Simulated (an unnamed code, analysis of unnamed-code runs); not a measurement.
# The vacancy V_O (F centre) in Li2O (Fm-3m) at charge +1

How does the lattice of Li2O (Fm-3m) respond to V_O (F centre) at charge +1, and which states lie at the filling edge? The model is a cell of 192 host atoms with 1 O taken out.

Main program and level: unnamed code; plane-wave PAW DFT, PBE; relaxation and single points of a defect supercell at fixed charge in a uniform background.

### 1. The starting structure

The cell holds 191 atoms: 128 Li and 63 O. Cell: a = 13.084 Å, b = 13.084 Å, c = 13.084 Å, α = 60.0°, β = 60.0°, γ = 60.0°. It derives from Li2O (space group Fm-3m). Nearest the centre at fractional (0.500, 0.500, 0.500): Li64 at 2.00 Å, Li125 at 2.00 Å, Li128 at 2.00 Å, Li116 at 2.00 Å, Li112 at 2.00 Å, Li80 at 2.00 Å, Li76 at 2.00 Å, Li67 at 2.00 Å. The cell carries charge +1.

The host's dielectric constants go in as inputs: 2.92 for the electrons alone, 7.83 with the ions, from a response run on this crystal (DFPT, PBE) at that run's own cell.

The cell's shortest repeat is 13.1 Å.

Spin is on, and the cell's moment is fixed at 1 μB.

### 2. Relaxation, PBE

Random displacements of about 0.05 Å break the site symmetry at the start, so that the relaxation can reach a distorted minimum if there is one. Forces are taken at the zone centre alone. The cell holds 1 electron fewer than the neutral one, with a uniform background that keeps it neutral on the whole. The electron count is odd, so at least one spin is unpaired; this run locks the moment at 1 μB.

qp1_M1.relax_smeared/input.yaml reads:

```yaml
crystal:
  lattice:
    - [0.0, 2.31286717, 2.31286717]
    - [2.31286717, 0.0, 2.31286717]
    - [2.31286717, 2.31286717, 0.0]
  atoms:
    - { symbol: Li, position: [0.75, 0.75, 0.75] }
    - { symbol: Li, position: [0.25, 0.25, 0.25] }
    - { symbol: O, position: [0.0, 0.0, 0.0] }
  supercell: [4, 4, 4]
  defects: [{ vacancy: 128 }]
total_charge: 1
basis:
  ecutwfc: 420
  xc_grid: 2
hamiltonian:
  xc: pbe
kpoints:
  mp_grid: { grid: [1, 1, 1] }
magnetization:
  spin_polarized: true
  initial_magnetization: 1
  spin_locking: { lock_magnetization: hard }
scf:
  occupations: { method: fermi_dirac, width: 0.01 }
  max_iter: 60
output:
  forces: true
  charged_corrections: { epsilon: 2.92, static_epsilon: 7.83 }
relax:
  f_tol: 0.01
  max_steps: 80
  random_displacement: { amplitude: 0.05, seed: 7 }
checkpoint:
  write: "../qp1_M1.relax_smeared.run"
  compress: false
  write_wavefunctions: true
  write_every: 100000
```

On the command line:

```console
$ dft run input.yaml --threads 4 --pin off --max-ram 18841MiB --backend cpu --events-out ev --progress --plain --runs-dir out
```

Numbers of over 12 decimals in the logs are rounded to 6 here.

Log:

```text
[... repeated set-up lines and file paths are left out, and long positions are rounded to six places ...]
Engine: dft, aarch64-unknown-linux-gnu
Pseudopotentials: kind: paw
Pseudopotential: Li, paw, valence charge 3, recommended cutoff 420 eV (normal), Li.paw
Pseudopotential: O, paw, valence charge 6, recommended cutoff 420 eV (normal), O.paw
Functional definition: PBE
  parameter kappa = 0.804
  parameter beta = 0.066725
  exchange = pbe_x(kappa = kappa, mu = beta*pi^2/3)
  correlation = pbe_c(beta = beta)
Crystal: 191 atoms, lattice volume = 1583.660 Å³
Basis set: ecut = 420 eV, 30923 PW (Γ), exchange–correlation on 180×180×180 points (8 copies of the dense FFT grid, shifted against one another)
Bands: 572, of which v1, the nominal top of the filled ones, is band 381 counted from 1 (380 counted from 0)
Symmetry: 1 space group operations
k-points: 1
Non-local potential: Li, projectors of the file, l = 0: 3, l = 1: 2, l = 2: 1
Non-local potential: O, projectors of the file, l = 0: 2, l = 1: 2, l = 2: 1
PAW form: soft (Blöchl's): semilocal exchange-correlation on the pseudo side does not see the compensation charge
PAW one-centre angular grid: Li, 110 points (default); XC on 64 Gauss nodes
PAW one-centre angular grid: O, 110 points (default); XC on 64 Gauss nodes
Initial density: superposition of atomic densities (chi_scale 0.1, normalization cell, long waves kept (reshape's long-wave potential 0.43 eV rms))
Starting moments: Σ|m| = 1 μB on 191 of 191 sites
Initial wavefunctions: pseudopotential atomic-orbital guess
Functional: x = pbe(κ = 0.804, μ = 0.219515), c = pbe(β = 0.066725)
SCF iter   1: F=—  HF=-62144.659958 eV  |F-HF|=—  |Δ(HF+E_count)|=         —  Δρ=2.41e-2 (↑2.30e-2 ↓2.41e-2)  dr2=2.66e1  dr2_m=6.68e-2  M=1.000 μB ∫|m|=1.023 μB  β_m=0.30  ethr=3.10e-3  ⟨swp⟩=5.0  Hψ=4452  notcnv=0  defer=244
preconditioner: auto → Resta (q_TF=auto, 2.415 Å⁻¹)  ε∞=3.0  [insulator: Δε(μ)=0.455 eV  Ē_g=14.925 eV  σ=0.010 eV  W_gap=1.00  n_scr=338 (ndim 8)  ℏωp=21.0 eV  f_vac=0.000  D(μ)=0.00/eV (n_scr^D=0)  ε∞_Penn≈3.0]
spin=Collinear: Resta preconditioning applied to the charge; magnetization (m = ρ↑ − ρ↓) channel mixes plain (no charge-response kernel on spin).
SCF iter   2: F=—  HF=-62141.453635 eV  |F-HF|=—  |Δ(HF+E_count)|=    3.21e0  Δρ=1.82e-2 (↑1.74e-2 ↓1.82e-2)  dr2=1.54e1  dr2_m=3.70e-2  M=1.000 μB ∫|m|=1.024 μB  β_m=0.65  ethr=3.10e-3  ⟨swp⟩=2.0  Hψ=1324  notcnv=0  defer=313
SCF iter   3: F=—  HF=-62142.106015 eV  |F-HF|=—  |Δ(HF+E_count)|=   6.52e-1  Δρ=2.95e-3 (↑2.95e-3 ↓2.94e-3)  dr2=5.16e-1  dr2_m=1.69e-4  M=1.000 μB ∫|m|=1.046 μB  β_m=0.62  ethr=2.03e-3  ⟨swp⟩=2.5  Hψ=1166  notcnv=0  defer=366
SCF iter   4: F=—  HF=-62142.148604 eV  |F-HF|=—  |Δ(HF+E_count)|=   4.26e-2  Δρ=1.29e-3 (↑1.24e-3 ↓1.29e-3)  dr2=7.67e-2  dr2_m=1.35e-4  M=1.000 μB ∫|m|=1.044 μB  β_m=0.72  ethr=6.78e-5  ⟨swp⟩=2.0  Hψ=1566  notcnv=0  defer=368
SCF iter   5: F=—  HF=-62142.213561 eV  |F-HF|=—  |Δ(HF+E_count)|=   6.50e-2  Δρ=4.36e-4 (↑4.29e-4 ↓4.36e-4)  dr2=7.96e-3  dr2_m=9.40e-6  M=1.000 μB ∫|m|=1.042 μB  β_m=0.75  ethr=1.01e-5  ⟨swp⟩=3.0  Hψ=1308  notcnv=0  defer=368
SCF iter   6: F=—  HF=-62142.221904 eV  |F-HF|=—  |Δ(HF+E_count)|=   8.34e-3  Δρ=2.33e-4 (↑2.32e-4 ↓2.33e-4)  dr2=2.43e-3  dr2_m=3.45e-7  M=1.000 μB ∫|m|=1.041 μB  β_m=0.63  ethr=1.05e-6  ⟨swp⟩=2.5  Hψ=1290  notcnv=0  defer=368
SCF iter   7: F=—  HF=-62142.223986 eV  |F-HF|=—  |Δ(HF+E_count)|=   2.08e-3  Δρ=3.89e-5 (↑3.89e-5 ↓3.89e-5)  dr2=6.22e-5  dr2_m=1.56e-7  M=1.000 μB ∫|m|=1.041 μB  β_m=0.80  ethr=3.20e-7  ⟨swp⟩=2.0  Hψ=1453  notcnv=0  defer=368
SCF iter   8: F=—  HF=-62142.224184 eV  |F-HF|=—  |Δ(HF+E_count)|=   1.98e-4  Δρ=2.46e-5 (↑2.43e-5 ↓2.46e-5)  dr2=3.20e-5  dr2_m=8.07e-9  M=1.000 μB ∫|m|=1.041 μB  β_m=0.65  ethr=8.18e-9  ⟨swp⟩=2.0  Hψ=1282  notcnv=0  defer=368
SCF iter   9: F=-62142.224186 eV  HF=-62142.224185 eV  |F-HF|=1.23e-6  |Δ(HF+E_count)|=   8.88e-7  Δρ=4.09e-6 (↑4.09e-6 ↓4.06e-6)  dr2=6.81e-7  dr2_m=2.39e-9  M=1.000 μB ∫|m|=1.041 μB  ethr=3.29e-10  ⟨swp⟩=1.0  Hψ=2433  notcnv=0
SCF 1 converged in 9 iterations: F = -62142.224186 eV  dr2 = 6.81e-7
  greatest PAW one-centre occupation: 1.000 electrons in one spin orbital (limit 2), on the Li atom at site 123 (counted from 0), in its partial waves of l = 0
relax step   1: F+E_penalty+E_count = -62142.22418604 eV  Δ(F+E_penalty+E_count) = +0.000e0 eV  max|allowed force component| = 1.132e0 eV/Å  Δτ_max = 0.0000 Å  (9 SCF iters, dr2 threshold 2.50e-6 eV, accepted)
[... the SCF cycles and remarks between the steps are left out from here to the last step ...]
relax step   2: F+E_penalty+E_count = -62144.32596810 eV  Δ(F+E_penalty+E_count) = -2.102e0 eV  max|allowed force component| = 5.962e-1 eV/Å  Δτ_max = 0.1531 Å  (6 SCF iters, dr2 threshold 8.01e-5 eV, accepted)
relax step   3: F+E_penalty+E_count = -62145.12060560 eV  Δ(F+E_penalty+E_count) = -7.946e-1 eV  max|allowed force component| = 2.049e-2 eV/Å  Δτ_max = 0.0908 Å  (7 SCF iters, dr2 threshold 2.22e-5 eV, accepted)
relax step   4: F+E_penalty+E_count = -62145.12060695 eV  Δ(F+E_penalty+E_count) = -1.347e-6 eV  max|allowed force component| = 2.047e-2 eV/Å  Δτ_max = 0.0000 Å  (4 SCF iters, accepted)
SCF iter   1: F=—  HF=-62145.119178 eV  |F-HF|=—  |Δ(HF+E_count)|=         —  Δρ=1.19e-4 (↑1.13e-4 ↓1.19e-4)  dr2=4.24e-4  dr2_m=3.59e-7  M=1.000 μB ∫|m|=1.029 μB  β_m=0.30  ethr=1.27e-6  ⟨swp⟩=5.5  Hψ=2576  notcnv=0  defer=363
SCF iter   2: F=—  HF=-62145.119223 eV  |F-HF|=—  |Δ(HF+E_count)|=   4.45e-5  Δρ=8.62e-5 (↑8.13e-5 ↓8.62e-5)  dr2=2.19e-4  dr2_m=1.92e-7  M=1.000 μB ∫|m|=1.029 μB  β_m=0.65  ethr=5.57e-8  ⟨swp⟩=1.0  Hψ=1316  notcnv=0  defer=364
SCF iter   3: F=—  HF=-62145.119353 eV  |F-HF|=—  |Δ(HF+E_count)|=   1.30e-4  Δρ=1.85e-5 (↑1.81e-5 ↓1.85e-5)  dr2=1.75e-5  dr2_m=3.18e-9  M=1.000 μB ∫|m|=1.029 μB  β_m=0.55  ethr=2.88e-8  ⟨swp⟩=2.0  Hψ=1134  notcnv=0  defer=364
SCF iter   4: F=—  HF=-62145.121436 eV  |F-HF|=—  |Δ(HF+E_count)|=   2.08e-3  Δρ=3.57e-6 (↑3.57e-6 ↓3.56e-6)  dr2=6.78e-7  dr2_m=1.32e-9  M=1.000 μB ∫|m|=1.029 μB  β_m=0.78  ethr=2.30e-9  ⟨swp⟩=2.0  Hψ=1278  notcnv=0  defer=364
SCF iter   5: F=-62145.121437 eV  HF=-62145.121437 eV  |F-HF|=1.57e-9  |Δ(HF+E_count)|=   2.85e-7  Δρ=1.10e-6 (↑1.09e-6 ↓1.10e-6)  dr2=5.35e-8  dr2_m=7.01e-11  M=1.000 μB ∫|m|=1.029 μB  ethr=1.31e-11  ⟨swp⟩=3.0  Hψ=2674  notcnv=0
SCF 5 converged in 5 iterations: F = -62145.121437 eV  dr2 = 5.35e-8
relax step   5: F+E_penalty+E_count = -62145.12143658 eV  Δ(F+E_penalty+E_count) = -8.296e-4 eV  max|allowed force component| = 5.733e-4 eV/Å  Δτ_max = 0.0038 Å  (5 SCF iters, accepted)
NSCF: frozen V_eff on 1 k-points
the search or the solves at the SCF's close may have found levels that the self-consistency loop had missed (the run counts none). By its estimate they hold under 1e-12 electrons; where the run keeps them, the occupations were computed again with them
the band table was solved once a step of the walk had ended and its energy, with any forces and stress, was formed, with the checks that follow a solve (4908 applications of the Hamiltonian). They found nothing against the state; [...]
SCF converged after 5 iterations
Magnetization: 1.0000 μB (381.0000 up, 380.0000 down)
Absolute magnetization: 1.0296 μB (∫|ρ↑−ρ↓|, with the PAW one-centre terms)
Spin contamination: 0.0020 ħ² per cell (⟨S²⟩ above its minimum at these occupations)
Per-site moments (μB) at R_I (Å): [(8.048789479537001e-6, 0.827187), (2.006033367270183e-6, 0.822241), (1.5828455705908407e-6, 0.822199), [... 188 left out ...]
Free energy (F): -62145.121437 eV
Harris-Foulkes:  -62145.121437 eV  (|F-HF|=1.57e-9)
Internal energy: -62145.121437 eV  (E = F + TS)
E sigma→0 (E₀):  -62145.121437 eV
Fermi energy:    5.259085 (↑ 6.189401, ↓ 4.439908) eV
--- Per-component energies (eV) ---
  E_band       = -11147.628432
  E_kinetic    = 14061.880896
  E_local      = -36716.514305  (includes V_loc(G=0)·N_el)
  E_nonlocal   = -1206.940688
  E_hartree    = 12235.068847
  E_xc         = -6160.190557
  E_vxc        = -7883.527182  (∫ρ·V_xc dr)
  E_paw        = -12655.095349  (= ΣΔE_a)
  E_vpaw       = -3872.826542  (= ΣTr[D̂ρ^β])
  E_aug_tail   = 0.163927  (compensation charges beyond the density's cutoff)
  E_ewald      = -31703.494208
  E_smearing   = -0.000000  (= −TS)
  E_closure    = 0.000000  (closes the sum)
  E_deformation_potential = 17.188945  (in the stress; not in F)
  Σ components = -62145.121437   (vs F -62145.121437, Δ=0.00e0)
--- Forces (eV/Å), atoms counted from 1 ---
  atom   1  Li     0.00013076     0.00002934     0.00007054
  atom   2  Li    -0.00015688    -0.00009235     0.00005872
  [... 61 atoms left out ...]
  atom  64  Li     0.00033106     0.00020670     0.00004660
  [... 2 atoms left out ...]
  atom  67  Li    -0.00032146    -0.00026283     0.00049143
  [... 8 atoms left out ...]
  atom  76  Li    -0.00023038     0.00025977    -0.00023957
  [... 3 atoms left out ...]
  atom  80  Li    -0.00001326     0.00031864     0.00001662
  atom  81  O      0.00004087     0.00033840     0.00014377
  [... 30 atoms left out ...]
  atom 112  Li     0.00022966    -0.00034680    -0.00031377
  [... 3 atoms left out ...]
  atom 116  Li     0.00025017    -0.00016046     0.00044967
  [... 3 atoms left out ...]
  atom 120  O     -0.00016291    -0.00023879     0.00020502
  [... 4 atoms left out ...]
  atom 125  Li     0.00036453     0.00035439    -0.00027973
  [... 2 atoms left out ...]
  atom 128  Li    -0.00043175    -0.00057335    -0.00048607
  [... 63 atoms left out ...]
  max |Σ_I F_I| component: 2.00e-5 eV/Å
--- Charged-cell corrections in eV (Makov–Payne, q = +1.000 e, ε = 7.830) ---
  F (periodic)     = -62145.121437  (uncorrected; the corrections below are reported, never added to it)
  E_corr1          = +0.227848  (monopole, q²α_M/2εL)
  F Makov-Payne    = -62144.893588  (F + E_corr1; no measured alignment; for a localised charge, not one spread in a band: unchecked)
  no potential alignment in this run, which stands beside a crystal: run the host's input off dft write-host-input, and read the two finished runs by dft place-levels (neither reads a slab, a wire or a sheet, whose cell leaves a vacuum)
--- Band table (eV) ---
  k-point 0 ↑: bands = ["-40.3127", "-40.2850", "-40.2849", "-40.2848", [... 564 left out ...] "16.1421", "16.1588", "16.1588", "16.1588"]
  k-point 0 ↓: bands = ["-40.2888", "-40.2613", "-40.2612", "-40.2611", [... 564 left out ...] "16.1422", "16.1624", "16.1624", "16.1624"]
--- Relaxed structure (5 steps of the walk, 5 accepted, 0 SCFs on fresh bases) ---
  F+E_penalty+E_count = -62145.12143658 eV   max|allowed force component| = 5.733e-4 eV/Å
  atoms:
    - { symbol: Li, position: [0.187494, 0.187399, 0.187501] }
    - { symbol: Li, position: [0.062260, 0.062185, 0.062299] }
    [... 61 atoms left out ...]
    - { symbol: Li, position: [0.431729, 0.431636, 0.431728] }
    [... 2 atoms left out ...]
    - { symbol: Li, position: [0.431711, 0.431635, 0.705157] }
    [... 8 atoms left out ...]
    - { symbol: Li, position: [0.431725, 0.705046, 0.431738] }
    [... 3 atoms left out ...]
    - { symbol: Li, position: [0.295028, 0.568342, 0.568428] }
    - { symbol: O, position: [0.250615, 0.499990, 0.500085] }
    [... 30 atoms left out ...]
    - { symbol: Li, position: [0.705124, 0.431638, 0.431745] }
    [... 3 atoms left out ...]
    - { symbol: Li, position: [0.568418, 0.294931, 0.568451] }
    [... 3 atoms left out ...]
    - { symbol: O, position: [0.500069, 0.250525, 0.749557] }
    [... 4 atoms left out ...]
    - { symbol: Li, position: [0.568424, 0.568346, 0.295027] }
    [... 2 atoms left out ...]
    - { symbol: Li, position: [0.568429, 0.568340, 0.568455] }
    [... 63 atoms left out ...]
```

It took 4.1 min on 4 threads of Arm Neoverse V2, shared host; peak memory 5.1 GiB.

Step by step:

| step | energy less that of the first step (eV) | largest force component (eV/Å) |
| --- | --- | --- |
| 1 | 0.0000 | 1.1322 |
| 2 | -2.1018 | 0.5962 |
| 3 | -2.8964 | 0.0205 |
| 4 | -2.8964 | 0.0205 |
| 5 | -2.8973 | 0.0006 |

The atoms that moved most (Å, from the sites as typed, ahead of the random displacement):

| atom | dx | dy | dz | length |
| --- | --- | --- | --- | --- |
| Li128 | 0.108 | 0.108 | 0.108 | 0.188 |
| Li67 | 0.108 | 0.108 | -0.108 | 0.188 |
| Li125 | -0.108 | -0.108 | 0.108 | 0.188 |
| Li76 | 0.108 | -0.108 | 0.108 | 0.188 |
| Li116 | -0.108 | 0.108 | -0.108 | 0.188 |
| Li64 | -0.108 | -0.108 | -0.108 | 0.188 |
| Li112 | -0.108 | 0.108 | 0.108 | 0.188 |
| Li80 | 0.108 | -0.108 | -0.108 | 0.187 |

The largest force component ends at 0.0006 eV/Å, within the tolerance of 0.01 eV/Å. The energy fell by 2.90 eV, counted from the randomly displaced start.

The atoms nearest to the centre after the run:

| atom | distance (Å) |
| --- | --- |
| Li64 | 2.189 |
| Li80 | 2.190 |
| Li125 | 2.190 |
| Li76 | 2.190 |
| Li116 | 2.191 |
| Li112 | 2.191 |
| Li67 | 2.192 |
| Li128 | 2.192 |

(Part 1 of 2 ends here.)

[Logs are printed without paths, hosts, clocks, repeated set-up lines and the standing remarks that a program may print on its own settings, such as how far it seeks lower states.]

[Hosts, paths, dates, database ids (printed as entryN), source tags and the programs' standing remarks are cut or masked in the printed files.]

[A defect's name tells the site on which it was built; relaxed atoms can leave that site.]

[For some hosts the program warned that the k-mesh of the response run may be too coarse for force constants and the static dielectric constant; such warnings are not shown here.]
